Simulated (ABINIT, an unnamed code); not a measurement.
# A GW chain in ABINIT: KI (Pm-3m), part 2 of 3

How does a plane-wave GW calculation on KI (Pm-3m) run from the first input to the gap?

ABINIT 10.8.3.22 (patched build); LDA and many-body steps on it, plane waves. Known limits of the many-body steps: not at the basis limit; no spin-orbit coupling; coarse k mesh.

So far. Step 2 (Ground state): The gap is indirect, with the least direct gap 0.37 eV higher.

## (3) Bands along the symmetry lines

Level of this step: DFT, LDA, plane waves, norm-conserving pseudopotentials (ABINIT).

Levels along a band path, at the cheap level, show where the edges lie and whether the meshes to come will hold them.

run.abi

```
acell 3*1.0 Angstrom
rprim 
  4.291196660000 0.000000000000 0.000000000000
  0.000000000000 4.291196660000 0.000000000000
  0.000000000000 0.000000000000 4.291196660000
ntypat 2
znucl 19 53
natom 2
typat 1 2
xred 
  0.000000000000 0.000000000000 0.000000000000
  0.500000000000 0.500000000000 0.500000000000
pp_dirpath "pseudos"
pseudos "K.upf, I.upf"
ecut 32
iscf -2
irdden 1
kptopt 0
nkpt 50
kpt 
  0.00000000 0.00000000 0.00000000
  0.00000000 0.06250000 0.00000000
  0.00000000 0.12500000 0.00000000
  0.00000000 0.18750000 0.00000000
  0.00000000 0.25000000 0.00000000
  0.00000000 0.31250000 0.00000000
  0.00000000 0.37500000 0.00000000
  0.00000000 0.43750000 0.00000000
  0.00000000 0.50000000 0.00000000
  0.06250000 0.50000000 0.00000000
  0.12500000 0.50000000 0.00000000
  0.18750000 0.50000000 0.00000000
  0.25000000 0.50000000 0.00000000
  0.31250000 0.50000000 0.00000000
  0.37500000 0.50000000 0.00000000
  0.43750000 0.50000000 0.00000000
  0.50000000 0.50000000 0.00000000
  0.43750000 0.43750000 0.00000000
  0.37500000 0.37500000 0.00000000
  0.31250000 0.31250000 0.00000000
  0.25000000 0.25000000 0.00000000
  0.18750000 0.18750000 0.00000000
  0.12500000 0.12500000 0.00000000
  0.06250000 0.06250000 0.00000000
  0.00000000 0.00000000 0.00000000
  0.06250000 0.06250000 0.06250000
  0.12500000 0.12500000 0.12500000
  0.18750000 0.18750000 0.18750000
  0.25000000 0.25000000 0.25000000
  0.31250000 0.31250000 0.31250000
  0.37500000 0.37500000 0.37500000
  0.43750000 0.43750000 0.43750000
  0.50000000 0.50000000 0.50000000
  0.43750000 0.50000000 0.43750000
  0.37500000 0.50000000 0.37500000
  0.31250000 0.50000000 0.31250000
  0.25000000 0.50000000 0.25000000
  0.18750000 0.50000000 0.18750000
  0.12500000 0.50000000 0.12500000
  0.06250000 0.50000000 0.06250000
  0.00000000 0.50000000 0.00000000
  0.50000000 0.50000000 0.50000000
  0.50000000 0.50000000 0.43750000
  0.50000000 0.50000000 0.37500000
  0.50000000 0.50000000 0.31250000
  0.50000000 0.50000000 0.25000000
  0.50000000 0.50000000 0.18750000
  0.50000000 0.50000000 0.12500000
  0.50000000 0.50000000 0.06250000
  0.50000000 0.50000000 0.00000000
istwfk *1
nband 15
nbdbuf 2
tolwfr 1e-08
nstep 40
prtwf 0
prtvol 0
indata_prefix "in"
outdata_prefix "out"
tmpdata_prefix "tmp"
```

Started as:

```sh
$ abinit run.abi > log
```

Numbers of over 12 decimals in the logs are rounded to 6 here.

What it wrote:

```text
.Version 10.8.3.22 of ABINIT. v10.8.2 released Aug 2026.

 Symmetries : space group Pm -3 m (#221); Bravais cP (primitive cubic)
[... echo of the input left out ...]
== DATASET  1 ==================================================================
-   mpi_nproc: 1, omp_nthreads: -1 (-1 if OMP is not activated)

--- !DatasetInfo
iteration_state: {dtset: 1, }
dimensions: {natom: 2, nkpt: 50, mband: 15, nsppol: 1, nspinor: 1, nspden: 1, mpw: 4656, }
cutoff_energies: {ecut:  32.0, pawecutdg:  -1.0, }
electrons: {nelect:   1.60000000E+01, charge:   0.00000000E+00, occopt:   1.00000000E+00, tsmear:   1.00000000E-02, }

 Real(R)+Recip(G) space primitive vectors, cartesian coordinates (Bohr,Bohr^-1):
 R(1)=  8.1091864  0.0000000  0.0000000  G(1)=  0.1233169  0.0000000  0.0000000
 R(2)=  0.0000000  8.1091864  0.0000000  G(2)=  0.0000000  0.1233169  0.0000000
 R(3)=  0.0000000  0.0000000  8.1091864  G(3)=  0.0000000  0.0000000  0.1233169
 Unit cell volume ucvol=  5.3325122E+02 bohr^3
 Angles (23,13,12)=  9.00000000E+01  9.00000000E+01  9.00000000E+01 degrees

 getcut: wavevector=  0.0000  0.0000  0.0000  ngfft=  45  45  45
         ecut(hartree)=     32.000   => boxcut(ratio)=   2.13076

--- Pseudopotential description ------------------------------------------------
- K Generated using ONCVPSP code by D. R. Hamann
- 19.00000   9.00000  180309                  znucl, zion, pspdat
12 -1012 2 -1 2170                            pspcod,pspxc,lmax,lloc,mmax
     nproj     2     2     2
  pspatm : epsatm=    8.21740868
         --- l  ekb(1:nproj) -->
             0   10.940065    0.829722
             1    4.437415    0.568178
             2   -3.386874   -1.066382
 pspatm: atomic psp has been read  and splines computed

- I Generated using ONCVPSP code by D. R. Hamann
- 53.00000   7.00000  180309                  znucl, zion, pspdat
12 -1012 2 -1 1182                            pspcod,pspxc,lmax,lloc,mmax
     nproj     2     2     2
  pspatm : epsatm=   17.18700033
         --- l  ekb(1:nproj) -->
[...]
pspatm: atomic psp has been read  and splines computed

--------------------------------------------------------------------------------

================================================================================
 prteigrs : about to open file out_EIG
 Non-SCF case, kpt    1 (  0.00000  0.00000  0.00000), residuals and eigenvalues=
  4.37E-09  2.14E-09  7.19E-09  7.44E-09  6.13E-09  1.62E-09  2.78E-09  5.74E-09
  8.05E-09  3.23E-09  9.72E-09  5.32E-09  6.50E-09  3.13E-06  1.84E-06
 -1.0190E+00 -4.1802E-01 -4.1802E-01 -4.1802E-01 -3.6608E-01  3.4709E-02
  3.4709E-02  3.4709E-02  1.5790E-01  2.1593E-01  2.1593E-01  3.5111E-01
[...]
Non-SCF case, kpt    2 (  0.00000  0.06250  0.00000), residuals and eigenvalues=
  7.67E-09  7.31E-09  1.35E-09  5.93E-09  8.60E-09  5.54E-09  2.52E-09  6.59E-09
[...]
5.21E-09  5.08E-09  2.08E-09  4.82E-09  7.72E-09  4.77E-09  2.18E-09  6.49E-09
  2.93E-09  4.45E-09  4.59E-09  5.34E-09  5.20E-09  9.81E-09  2.77E-06
[...]
Non-SCF case, kpt   49 (  0.50000  0.50000  0.06250), residuals and eigenvalues=
[...]
Non-SCF case, kpt   50 (  0.50000  0.50000  0.00000), residuals and eigenvalues=
[...]
-1.0187E+00 -4.2133E-01 -4.2133E-01 -4.1722E-01 -3.5344E-01 -1.5753E-02
 -1.5753E-02  4.8248E-02  1.8285E-01  2.5003E-01  2.9248E-01  2.9248E-01
[...]
--- !ResultsGS
iteration_state: {dtset: 1, }
comment   : Summary of ground state results
lattice_vectors:
- [  8.1091864,   0.0000000,   0.0000000, ]
- [  0.0000000,   8.1091864,   0.0000000, ]
- [  0.0000000,   0.0000000,   8.1091864, ]
lattice_lengths: [   8.10919,    8.10919,    8.10919, ]
lattice_angles: [ 90.000,  90.000,  90.000, ] # degrees, (23, 13, 12)
lattice_volume:   5.3325122E+02
convergence: {deltae:  0.000E+00, res2:  0.000E+00, residm:  9.972E-09, diffor:  0.000E+00, }
etotal    :  -4.30406915E+01
entropy   :   0.00000000E+00
fermie    :   4.82484516E-02
cartesian_stress_tensor: null
pressure_GPa: null
xred      :
- [  0.0000E+00,   0.0000E+00,   0.0000E+00,  K]
- [  5.0000E-01,   5.0000E-01,   5.0000E-01,  I]
cartesian_forces: null
force_length_stats: {min: null, max: null, mean: null, }

 Integrated electronic density in atomic spheres:
 ------------------------------------------------
 Atom  Sphere_radius  Integrated_density
[...]
================================================================================

 ----iterations are completed or convergence reached----

 Mean square residual over all n,k,spin=   64.664E-10; max=  99.720E-10
 reduced coordinates (array xred) for    2 atoms
       0.000000000000      0.000000000000      0.000000000000
       0.500000000000      0.500000000000      0.500000000000

 cartesian coordinates (angstrom) at end:
    1      0.000000     0.000000     0.000000
    2      2.145598     2.145598     2.145598
 length scales=  1.889726125908  1.889726125908  1.889726125908 bohr
              =  1.000000000000  1.000000000000  1.000000000000 angstroms
 prteigrs : about to open file out_EIG
 Eigenvalues (hartree) for nkpt=  50  k points:
 kpt#   1, nband= 15, wtk=  1.00000, kpt=  0.0000  0.0000  0.0000 (reduced coord)
[...]
kpt#   2, nband= 15, wtk=  1.00000, kpt=  0.0000  0.0625  0.0000 (reduced coord)
[...]
kpt#   3, nband= 15, wtk=  1.00000, kpt=  0.0000  0.1250  0.0000 (reduced coord)
[...]
kpt#  49, nband= 15, wtk=  1.00000, kpt=  0.5000  0.5000  0.0625 (reduced coord)
  -1.01867   -0.42130   -0.42130   -0.41735   -0.35321   -0.01568   -0.01568    0.04493
   0.18456    0.25535    0.28992    0.28992    0.37084    0.37084    0.38716
 kpt#  50, nband= 15, wtk=  1.00000, kpt=  0.5000  0.5000  0.0000 (reduced coord)
  -1.01868   -0.42133   -0.42133   -0.41722   -0.35344   -0.01575   -0.01575    0.04825
   0.18285    0.25003    0.29248    0.29248    0.37018    0.37020    0.38664

== END DATASET(S) ==============================================================
================================================================================

 -outvars: echo values of variables after computation  --------
            nband          15
             nkpt          50
          spgroup         221
 [... the other variables as echoed above ...]

 Calculation completed.
```

This step gave:

| Property | Result |
| --- | --- |
| gap | 2.984 eV |
| k of the valence top | 0.5, 0.5, 0 |
| k of the conduction bottom | 0, 0, 0 |
| least direct gap | 3.352 eV |

The gap is 2.984 eV, as in the run before at this level.

The electronic bands at the labelled points (eV, zero at the top of the highest filled band; v1 is the highest filled band, c1 the lowest empty one):

```tsv
point	v4	v3	v2	v1	c1	c2	c3	c4
Γ	-11.27	-0.37	-0.37	-0.37	2.98	4.56	4.56	8.24
halfway	-11.11	-1.55	-0.33	-0.33	4.07	5.01	5.89	8.11
X	-10.95	-2.36	-0.30	-0.30	5.21	5.95	6.77	6.96
halfway	-10.94	-2.07	-1.12	-0.16	4.73	5.54	7.04	7.18
M	-10.93	-1.74	-1.74	0.00	3.66	5.49	6.65	6.65
halfway	-11.03	-1.50	-1.19	-0.25	4.76	5.28	6.49	7.31
Γ	-11.27	-0.37	-0.37	-0.37	2.98	4.56	4.56	8.24
halfway	-10.96	-1.32	-1.14	-1.14	5.50	5.96	5.96	6.78
R	-10.76	-1.69	-1.69	-1.69	5.42	5.42	5.42	8.64
halfway	-10.90	-1.90	-1.09	-1.00	4.97	5.54	6.44	7.01
X	-10.95	-2.36	-0.30	-0.30	5.21	5.95	6.77	6.96
jump to R	-10.76	-1.69	-1.69	-1.69	5.42	5.42	5.42	8.64
halfway	-10.85	-1.72	-1.72	-0.97	4.36	5.92	5.92	7.21
M	-10.93	-1.74	-1.74	0.00	3.66	5.49	6.65	6.65
```

The electronic bands as a text plot (rows in eV, shown from -8.0 to 7.4 only):

```
    7.1 |      ++++ ++    ++++            +         ++++++   +
    6.5 |    +++++++ +++++  ++          ++          ++  ++    +++
    5.8 |   + +++++ ++  ++    +       +++++++    +++++++++ +++ ++
    5.2 | ++++ +++++  ++  ++++++     +++  ++++++++++++  ++++
    4.5 |+++ ++     +      ++++ +++++                       ++
    3.9 |  ++        ++++++    +     +                        +++
    3.3 |++                     +++++
    2.6 |
    2.0 |
    1.3 |
    0.7 |
    0.0 |         ************                                  *
   -0.6 |***********          **********             *****    **
   -1.2 |  **       *      ****       *******    ****      ***
   -1.9 |    **    *********                 ***********  *******
   -2.5 |      ****                                     **
   -3.2 |
   -3.8 |
   -4.5 |
   -5.1 |
   -5.7 |
   -6.4 |
   -7.0 |
   -7.7 |
         Γ      X      M          Γ            R        X|R     M
```

## (4) Empty states on the mesh, 2×2×2 mesh, 50 bands

The sums over transitions need many empty states on a uniform mesh; this step solves for them.

run.abi

```
acell 3*1.0 Angstrom
rprim 
  4.291196660000 0.000000000000 0.000000000000
  0.000000000000 4.291196660000 0.000000000000
  0.000000000000 0.000000000000 4.291196660000
ntypat 2
znucl 19 53
natom 2
typat 1 2
xred 
  0.000000000000 0.000000000000 0.000000000000
  0.500000000000 0.500000000000 0.500000000000
pp_dirpath "pseudos"
pseudos "K.upf, I.upf"
ecut 32
ngkpt 2 2 2
nshiftk 1
shiftk 0 0 0
kptopt 1
chksymbreak 0
iscf -2
irdden 1
istwfk *1
nband 50
nbdbuf 4
tolwfr 1e-09
nstep 60
prtvol 0
indata_prefix "in"
outdata_prefix "out"
tmpdata_prefix "tmp"
```

Started as:

```sh
$ abinit run.abi > log
```

What it wrote:

```text
.Version 10.8.3.22 of ABINIT. v10.8.2 released Aug 2026.

 Symmetries : space group Pm -3 m (#221); Bravais cP (primitive cubic)
[... echo of the input left out ...]
== DATASET  1 ==================================================================
-   mpi_nproc: 1, omp_nthreads: -1 (-1 if OMP is not activated)

--- !DatasetInfo
iteration_state: {dtset: 1, }
dimensions: {natom: 2, nkpt: 4, mband: 50, nsppol: 1, nspinor: 1, nspden: 1, mpw: 4636, }
cutoff_energies: {ecut:  32.0, pawecutdg:  -1.0, }
electrons: {nelect:   1.60000000E+01, charge:   0.00000000E+00, occopt:   1.00000000E+00, tsmear:   1.00000000E-02, }

 Real(R)+Recip(G) space primitive vectors, cartesian coordinates (Bohr,Bohr^-1):
 R(1)=  8.1091864  0.0000000  0.0000000  G(1)=  0.1233169  0.0000000  0.0000000
 R(2)=  0.0000000  8.1091864  0.0000000  G(2)=  0.0000000  0.1233169  0.0000000
 R(3)=  0.0000000  0.0000000  8.1091864  G(3)=  0.0000000  0.0000000  0.1233169
 Unit cell volume ucvol=  5.3325122E+02 bohr^3
 Angles (23,13,12)=  9.00000000E+01  9.00000000E+01  9.00000000E+01 degrees

 getcut: wavevector=  0.0000  0.0000  0.0000  ngfft=  45  45  45
         ecut(hartree)=     32.000   => boxcut(ratio)=   2.13076

--- Pseudopotential description ------------------------------------------------
- K Generated using ONCVPSP code by D. R. Hamann
- 19.00000   9.00000  180309                  znucl, zion, pspdat
12 -1012 2 -1 2170                            pspcod,pspxc,lmax,lloc,mmax
     nproj     2     2     2
  pspatm : epsatm=    8.21740868
         --- l  ekb(1:nproj) -->
             0   10.940065    0.829722
             1    4.437415    0.568178
             2   -3.386874   -1.066382
 pspatm: atomic psp has been read  and splines computed

- I Generated using ONCVPSP code by D. R. Hamann
- 53.00000   7.00000  180309                  znucl, zion, pspdat
12 -1012 2 -1 1182                            pspcod,pspxc,lmax,lloc,mmax
     nproj     2     2     2
  pspatm : epsatm=   17.18700033
         --- l  ekb(1:nproj) -->
[...]
pspatm: atomic psp has been read  and splines computed

--------------------------------------------------------------------------------

================================================================================
 prteigrs : about to open file out_EIG
 Non-SCF case, kpt    1 (  0.00000  0.00000  0.00000), residuals and eigenvalues=
  2.50E-10  1.71E-10  6.59E-10  7.36E-10  1.91E-10  2.17E-10  2.49E-10  4.76E-10
  6.29E-10  3.71E-10  9.08E-10  1.01E-10  2.01E-10  4.66E-10  1.53E-10  6.17E-10
  1.45E-10  2.85E-10  6.24E-10  3.55E-10  5.17E-10  8.52E-10  1.55E-10  2.45E-10
[...]
1.13E-07  1.86E-07
 -1.0190E+00 -4.1802E-01 -4.1802E-01 -4.1802E-01 -3.6608E-01  3.4708E-02
  3.4708E-02  3.4709E-02  1.5790E-01  2.1593E-01  2.1593E-01  3.5111E-01
  3.5111E-01  3.5111E-01  4.3026E-01  4.3026E-01  4.9275E-01  4.9275E-01
[...]
1.0284E+00  1.0284E+00  1.0490E+00  1.0490E+00  1.0620E+00  1.2094E+00
  1.2094E+00  1.2094E+00  1.2365E+00  1.3297E+00  1.3297E+00  1.3298E+00
  1.3412E+00  1.3412E+00
 prteigrs : prtvol=0 or 1, do not print more k-points.

--- !ResultsGS
iteration_state: {dtset: 1, }
comment   : Summary of ground state results
lattice_vectors:
- [  8.1091864,   0.0000000,   0.0000000, ]
- [  0.0000000,   8.1091864,   0.0000000, ]
- [  0.0000000,   0.0000000,   8.1091864, ]
lattice_lengths: [   8.10919,    8.10919,    8.10919, ]
lattice_angles: [ 90.000,  90.000,  90.000, ] # degrees, (23, 13, 12)
lattice_volume:   5.3325122E+02
convergence: {deltae:  0.000E+00, res2:  0.000E+00, residm:  9.971E-10, diffor:  0.000E+00, }
etotal    :  -4.30406915E+01
entropy   :   0.00000000E+00
fermie    :   4.82484516E-02
cartesian_stress_tensor: null
pressure_GPa: null
xred      :
- [  0.0000E+00,   0.0000E+00,   0.0000E+00,  K]
- [  5.0000E-01,   5.0000E-01,   5.0000E-01,  I]
cartesian_forces: null
force_length_stats: {min: null, max: null, mean: null, }

 Integrated electronic density in atomic spheres:
 ------------------------------------------------
 Atom  Sphere_radius  Integrated_density
[...]
================================================================================

 ----iterations are completed or convergence reached----

 Mean square residual over all n,k,spin=   48.021E-11; max=  99.709E-11
 reduced coordinates (array xred) for    2 atoms
       0.000000000000      0.000000000000      0.000000000000
       0.500000000000      0.500000000000      0.500000000000

 cartesian coordinates (angstrom) at end:
    1      0.000000     0.000000     0.000000
    2      2.145598     2.145598     2.145598
 length scales=  1.889726125908  1.889726125908  1.889726125908 bohr
              =  1.000000000000  1.000000000000  1.000000000000 angstroms
 prteigrs : about to open file out_EIG
 Eigenvalues (hartree) for nkpt=   4  k points:
 kpt#   1, nband= 50, wtk=  0.12500, kpt=  0.0000  0.0000  0.0000 (reduced coord)
[...]
0.98097    0.98097    0.98097    1.02836    1.02836    1.02836    1.04899    1.04899
   1.06195    1.20944    1.20944    1.20944    1.23654    1.32974    1.32974    1.32979
   1.34115    1.34115
 prteigrs : prtvol=0 or 1, do not print more k-points.

== END DATASET(S) ==============================================================
================================================================================

 -outvars: echo values of variables after computation  --------
            nband          50
             nkpt           4
          spgroup         221
 [... the other variables as echoed above ...]

 Calculation completed.
```

Numbers from this step:

```
gap                                                           : 2.984 eV
k of the valence top                                          : 0.5, 0.5, 0
k of the conduction bottom                                    : 0, 0, 0
least direct gap                                              : 3.352 eV
k points computed                                             : 4
lowest point of the top converged band, above the valence top : 30.81 eV
```

On this mesh the gap is 2.984 eV.

## (5) Screening, 2×2×2 mesh, 46 bands, screening to 98 eV

The RPA dielectric matrix is built and inverted for each q.

This step: RPA screening on LDA, plane waves, norm-conserving pseudopotentials.

run.abi: that of step 4 with these lines changed.

```diff
@@ -20,10 +20,11 @@
 chksymbreak 0
-iscf -2
-irdden 1
 istwfk *1
-nband 50
-nbdbuf 4
-tolwfr 1e-09
-nstep 60
-prtvol 0
+occopt 1
+irdwfk 1
+optdriver 3
+nband 46
+ecuteps 3.6
+inclvkb 2
+awtr 1
+symchi 1
 indata_prefix "in"
```

Started as:

```sh
$ abinit run.abi > log
```

What it wrote:

```text
.Version 10.8.3.22 of ABINIT. v10.8.2 released Aug 2026.

 Symmetries : space group Pm -3 m (#221); Bravais cP (primitive cubic)
[... echo of the input left out ...]
== DATASET  1 ==================================================================
-   mpi_nproc: 1, omp_nthreads: -1 (-1 if OMP is not activated)

--- !DatasetInfo
iteration_state: {dtset: 1, }
dimensions: {natom: 2, nkpt: 4, mband: 46, nsppol: 1, nspinor: 1, nspden: 1, mpw: 4636, }
cutoff_energies: {ecut:  32.0, pawecutdg:  -1.0, }
electrons: {nelect:   1.60000000E+01, charge:   0.00000000E+00, occopt:   1.00000000E+00, tsmear:   1.00000000E-02, }

 SCREENING: Calculation of the susceptibility and dielectric matrices

 Based on a program developped by R.W. Godby, V. Olevano, G. Onida, and L. Reining.
 Incorporated in ABINIT by V. Olevano, G.-M. Rignanese, and M. Torrent.
.Using double precision arithmetic ; gwpc =  8

[... cell and pseudopotentials left out ...]
--------------------------------------------------------------------------------

 ==== K-mesh for the wavefunctions ====
 Number of points in the irreducible wedge :     4
[... list of points left out ...]
 Together with 48 symmetry operations and time-reversal symmetry
 yields     8 points in the full Brillouin Zone.

 ==== Q-mesh for the screening function ====
 Number of points in the irreducible wedge :     4
[... list of points left out ...]
 Together with 48 symmetry operations and time-reversal symmetry
 yields     8 points in the full Brillouin Zone.

 setmesh: FFT mesh size selected  =    27x   27x   27
          total number of points  =        19683

 vcoul_init : cutoff-mode = AUXILIARY_FUNCTION
 q-points for optical limit:   1
     1)      0.000010    0.000020    0.000030

- screening: taking advantage of time-reversal symmetry
- Maximum band index for partially occupied states nbvw = 8
- Remaining bands to be divided among processors   nbcw = 38
- Number of bands treated by each node ~38

 Number of electrons calculated from density =   16.0000; Expected =   16.0000
 average of density, n =  0.030005
 r_s =    1.9964
 omega_plasma =   16.7090 [eV]

 calculating chi0 at frequencies [eV] :
  1    0.000000E+00    0.000000E+00
  2    0.000000E+00    1.670897E+01

--------------------------------------------------------------------------------
  q-point number  1        q = ( 0.000000, 0.000000, 0.000000) [r.l.u.]
--------------------------------------------------------------------------------
[... chi0 elements left out ...]
 For q-point:  0.000010 0.000020 0.000030
  dielectric constant =   4.5341
  dielectric constant without local fields =   5.4703

  Average fulfillment of the sum rule on Im[epsilon] for q-point    1 :     60.54  [%]
[... wings left out ...]
  q-point number  2        q = ( 0.500000, 0.000000, 0.000000) [r.l.u.]
--------------------------------------------------------------------------------
[... chi0 elements left out ...]
  Average fulfillment of the sum rule on Im[epsilon] for q-point    2 :     72.44  [%]

 [... 2 further q-points ...]
```

This step gave:

| Quantity | Value |
| --- | --- |
| ε∞ with local fields, on this mesh, along the program's q direction | 4.534 |
| the same without local fields | 5.470 |
| plasma frequency | 16.71 eV |
| plane waves in the screening matrix | 171 |

Local fields lower ε∞ by 17 %. On a Γ-centred mesh this coarse the value itself is usually too large, while a short band sum pulls it down.

[end of part 2 of 3]

[Paths, hosts, dates, memory and timing lines, banners, echoed tables and standing remarks are left out of the program output.]

[Logs are printed without paths, hosts, clocks, repeated set-up lines and the standing remarks that a program may print on its own settings, such as how far it seeks lower states.]

[Runs of the session that timed out or met a known fault of the program may be left out.]

[Hosts, paths, dates, database ids (printed as entryN), source tags and the programs' standing remarks are cut or masked in the printed files.]

[G0W0 gaps are taken among the corrected bands and points alone; a level outside them can change the order at an edge.]

[Where the unnamed code stands beside ABINIT at settings called matched, ABINIT's density can come from a denser mesh and the files from another edition; pairs whose starting gaps differed by over 0.03 eV were left out, so agreement reads better than it is.]
